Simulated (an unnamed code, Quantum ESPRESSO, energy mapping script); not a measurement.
# Quantum ESPRESSO and the unnamed code on the magnetic orders of NaFeO2

The same magnetic orders of NaFeO2 were run in two programs at one level. How far do energies, moments and couplings agree?

Method: PBE with U = 4.5 eV on Fe d, ortho-atomic projectors; plane waves, U on orthogonalised atomic orbitals unless named otherwise, collinear spin, no spin–orbit coupling, in Quantum ESPRESSO 7.5.

The database entry behind the starting cell differs from later determinations by our own check (an axis about 1.0 % short against later determinations), so it need not match the best structure at ambient conditions.

**1. The starting structure**

Symmetry: R-3m, No. 166, trigonal system. Conventional cell: a = 3.019 Å, b = 3.019 Å, c = 15.934 Å, α = 90.00°, β = 90.00°, γ = 120.00°. Nearest to Na lie 6 O at 2.49 Å. Nearest to Fe lie 6 O at 1.95 Å. Nearest to O lie 3 Fe at 1.95 Å and 3 Na at 2.49 Å. Farther neighbours and most contacts between anions are not listed.

Structure file:

```cif
data_structure
_symmetry_space_group_name_H-M 'R-3m:H'
_symmetry_Int_Tables_number 166
_cell_length_a 3.0187
_cell_length_b 3.0187
_cell_length_c 15.9341
_cell_angle_alpha 90.000
_cell_angle_beta 90.000
_cell_angle_gamma 120.000
_cell_volume 125.75
loop_
_atom_site_label
_atom_site_type_symbol
_atom_site_symmetry_multiplicity
_atom_site_Wyckoff_symbol
_atom_site_fract_x
_atom_site_fract_y
_atom_site_fract_z
_atom_site_occupancy
Na1 Na 3 a 0.00000 0.00000 0.00000 1
Fe1 Fe 3 b 0.66667 0.33333 0.83333 1
O1 O 6 c 0.00000 0.00000 0.77800 1
```

**2. The lowest order in Quantum ESPRESSO**

The potential files are GBRV's for PBE; pw.x takes the functional from them. The tables below number the atoms in the order of the source structure, while pw.in lists the atoms with a U first.

pw.in reads:

```
&control
  calculation = 'scf'
  prefix = 'pw'
  outdir = './tmp/'
  pseudo_dir = './pseudo/'
  verbosity = 'low'
/
&system
  ibrav = 0
  nat = 12
  ntyp = 4
  ecutwfc = 45
  ecutrho = 360
  nbnd = 75
  occupations = 'smearing'
  smearing = 'fd'
  degauss = 0.00367493
  nspin = 2
  starting_magnetization(1) = 0.2500
  starting_magnetization(2) = -0.2500
/
&electrons
  conv_thr = 3.0e-08
  electron_maxstep = 120
  mixing_beta = 0.3
  mixing_mode = 'plain'
/
ATOMIC_SPECIES
  Fe1 55.8450 Fe.upf
  Fe2 55.8450 Fe.upf
  Na 22.9898 Na.upf
  O 15.9990 O.upf
CELL_PARAMETERS angstrom
  -4.52810662 -2.61430357 0.00000000
  -4.52810662 2.61430357 0.00000000
  -1.50936887 -0.87143452 -5.31135646
ATOMIC_POSITIONS crystal
  Fe1 0.16666667 0.66666667 0.50000000
  Fe1 0.83333333 0.33333333 0.50000000
  Fe2 0.50000000 0.00000000 0.50000000
  Na 0.66666667 0.66666667 0.00000000
  Na 0.33333333 0.33333333 0.00000000
  Na 0.00000000 0.00000000 0.00000000
  O 0.44466667 0.66666667 0.66600000
  O 0.11133333 0.33333333 0.66600000
  O 0.77800000 0.00000000 0.66600000
  O 0.88866667 0.66666667 0.33400000
  O 0.55533333 0.33333333 0.33400000
  O 0.22200000 0.00000000 0.33400000
K_POINTS automatic
  5 5 4 0 0 0
HUBBARD {ortho-atomic}
U Fe1-3d 4.5
U Fe2-3d 4.5
```

Command:

```sh
$ OMP_NUM_THREADS=1 mpirun -n 4 pw.x -nk 4 -in pw.in > pw.out
```

Numbers of over 12 decimals in the logs are rounded to 6 here.

What it wrote:

```text
Program PWSCF v.7.5 starts
[...]
unit-cell volume          =     848.6033 (a.u.)^3
     number of atoms/cell      =           12
[...]
number of electrons       =       111.00
     number of Kohn-Sham states=           75
     kinetic-energy cutoff     =      45.0000  Ry
     charge density cutoff     =     360.0000  Ry
     scf convergence threshold =      3.0E-08
[...]
xc contribution           =    -175.71463803 Ry
     ewald contribution        =    -712.35636213 Ry
     Hubbard energy            =       0.31702225 Ry
     total magnetization       =     5.00 Bohr mag/cell
     absolute magnetization    =    13.51 Bohr mag/cell
     convergence has been achieved in  12 iterations
=------------------------------------------------------------------------------=
   JOB DONE.
=------------------------------------------------------------------------------=
[key lines of the parts left out:]
!    total energy              =   -1230.71109070 Ry
the Fermi energy is    10.5811 ev
```

**3. The same order in the unnamed code**

The unnamed code runs on its own PAW potentials, with the same kind of projectors and the same U. Its orders start from carried occupation matrices.

input.yaml reads:

```yaml
crystal:
  lattice:
    - [-4.528106616, -2.614303574, 0.0]
    - [-4.528106616, 2.614303574, 0.0]
    - [-1.509368872, -0.871434525, -5.311356463]
  atoms:
    - { symbol: Na, position: [0.666666667, 0.666666667, 0.0] }
    - { symbol: Na, position: [0.333333333, 0.333333333, 0.0] }
    - { symbol: Na, position: [0.0, 0.0, 0.0] }
    - { symbol: Fe, position: [0.166666667, 0.666666667, 0.5], spin: 4.0 }
    - { symbol: Fe, position: [0.833333333, 0.333333333, 0.5], spin: 4.0 }
    - { symbol: Fe, position: [0.5, 0.0, 0.5], spin: -4.0 }
    - { symbol: O, position: [0.444666667, 0.666666667, 0.666] }
    - { symbol: O, position: [0.111333333, 0.333333333, 0.666] }
    - { symbol: O, position: [0.778, 0.0, 0.666] }
    - { symbol: O, position: [0.888666667, 0.666666667, 0.334] }
    - { symbol: O, position: [0.555333333, 0.333333333, 0.334] }
    - { symbol: O, position: [0.222, 0.0, 0.334] }
magnetization:
  spin_polarized: true
kpoints:
  mp_grid: { grid: [5, 5, 4] }
hamiltonian:
  xc: pbe
  hubbard:
    sites:
      - { species: Fe, l: d, u_eff: 4.5 }
      - { site: 3, l: d, u_eff: 4.5, starting_ns: [{ spin: up, occupation_matrix: fe2_major }, { spin: down, occupation_matrix: fe2_minor }] }
      - { site: 4, l: d, u_eff: 4.5, starting_ns: [{ spin: up, occupation_matrix: fe2_major }, { spin: down, occupation_matrix: fe2_minor }] }
      - { site: 5, l: d, u_eff: 4.5, starting_ns: [{ spin: up, occupation_matrix: fe2_minor }, { spin: down, occupation_matrix: fe2_major }] }
    projectors: ortho-atomic
    occupation_matrices:
      fe2_major:
        matrix:
          - [0.997, 0.0, 0.0, 0.0, 0.0]
          - [0.0, 0.997, 0.0, 0.0, 0.002]
          - [0.0, 0.0, 0.997, 0.002, 0.0]
          - [0.0, 0.0, 0.002, 0.996, 0.0]
          - [0.0, 0.002, 0.0, 0.0, 0.996]
      fe2_minor:
        matrix:
          - [0.091, 0.0, 0.0, 0.0, 0.0]
          - [0.0, 0.224, 0.0, 0.0, -0.122]
          - [0.0, 0.0, 0.224, -0.122, 0.0]
          - [0.0, 0.0, -0.122, 0.197, 0.0]
          - [0.0, -0.122, 0.0, 0.0, 0.197]
scf:
  occupations: { method: fermi_dirac, width: 0.05 }
output:
  eigenvalues: true
```

Command:

```sh
$ dft run input.yaml --threads 4 --pin off --max-ram 14336MiB --backend cpu --events-out ev --progress --plain --runs-dir out
```

What it wrote:

```text
Engine: dft, aarch64-unknown-linux-gnu
Pseudopotentials: kind: paw
Pseudopotential: Na, paw, valence charge 9, recommended cutoff 420 eV (normal), Na.paw
Pseudopotential: Fe, paw, valence charge 16, recommended cutoff 420 eV (normal), Fe.paw
Pseudopotential: O, paw, valence charge 6, recommended cutoff 420 eV (normal), O.paw
Functional definition: PBE
  parameter kappa = 0.804
[...]
k-point 1 ↑: bands = [... 52 lower, 8.0798, 8.0798, 9.3716, 9.3744, 9.7372, 9.7379, 11.8180, 12.3075, ... 14 higher]
  k-point 2 ↑: bands = [... 52 lower, 8.0643, 8.0644, 9.3355, 9.4146, 9.7303, 9.7557, 11.8118, 12.3039, ... 14 higher]
  k-point 32 ↓: bands = [... 52 lower, 9.2495, 11.9034, 11.9736, 12.0326, 12.2707, 12.3114, 12.3361, 12.6878, ... 14 higher]
Occupation matrices written to <dir>
[key lines of the parts left out:]
SCF converged after 14 iterations
Magnetization: 5.0000 μB (58.0000 up, 53.0000 down)
Free energy (F): -21299.192513 eV
Fermi energy:    10.811659 eV
```

Wall time 12 s (4 threads); peak memory 0.87 GiB; 47 s of CPU time.

**4. Side by side**

Energies from the parallel order of the same cell, in meV a magnetic atom:

| order | QE | unnamed code | difference | largest moment, QE (μB) | largest moment, the unnamed code (μB) |
| --- | --- | --- | --- | --- | --- |
| compensated +− in cell A | -90.98 | -105.14 | -14.16 | 3.89 | 3.83 |
| uncompensated ++− in cell B | -94.58 | -108.83 | -14.26 | 3.90 | 3.84 |
| compensated +− in cell C | -91.72 | -106.01 | -14.29 | 3.89 | 3.83 |
| compensated +− in cell D | -1.43 | -1.80 | -0.37 | 3.94 | 3.89 |

Couplings fitted to these energies (E = −Σ J e·e over ordered pairs):

| pair | distance (Å) | J, QE (meV) | J, the unnamed code (meV) |
| --- | --- | --- | --- |
| Fe–Fe | 3.02 | -11.8 | -13.5 |
| Fe–Fe | 5.23 | 0.411 | 0.418 |
| Fe–Fe | 5.59 | -0.103 | -0.130 |

These orders cannot tell some unfitted shells from fitted ones: the value at 3.02 Å holds J(3.02) + J(6.04) + 2 J(7.99), the value at 5.23 Å holds J(5.23) − J(6.04) and the value at 5.59 Å holds J(5.59) + 2 J(7.03); other unfitted shells add to the values wholly or in part. No temperature is drawn.

Adding the shell at 6.35 Å gives -12, 0.41, -0.043 and -0.076 meV, an exact solve that tests nothing.

**5. What came out**

| Quantity | Value |
| --- | --- |
| largest difference in energy | 14.3 meV |
| scale of the energies | 94.6 meV |
| CPU time of the finished orders, the unnamed code | 4 min |

In words: The programs differ by 14.29 meV at most, 15 % of the largest energy, and rank the opposed orders alike. The lowest order is uncompensated ++− in cell B in both. Program and potentials change together here, so the difference cannot be laid on either alone. Moments are counted in each program's own spheres or projectors. The fits miss the energies by up to 0.58 and 0.69 meV, so couplings that add less than that to an energy are not resolved.

[Logs and program files are shortened in this print: banners, set-up blocks, solver, clock and traceback lines can be left out without a mark of their own.]

[Logs are printed without paths, hosts, clocks, repeated set-up lines and the standing remarks that a program may print on its own settings, such as how far it seeks lower states.]

[Hosts, paths, dates, database ids (printed as entryN), source tags and the programs' standing remarks are cut or masked in the printed files.]

[Where a cell is said to come from a database of computed structures, the database is the Materials Project.]
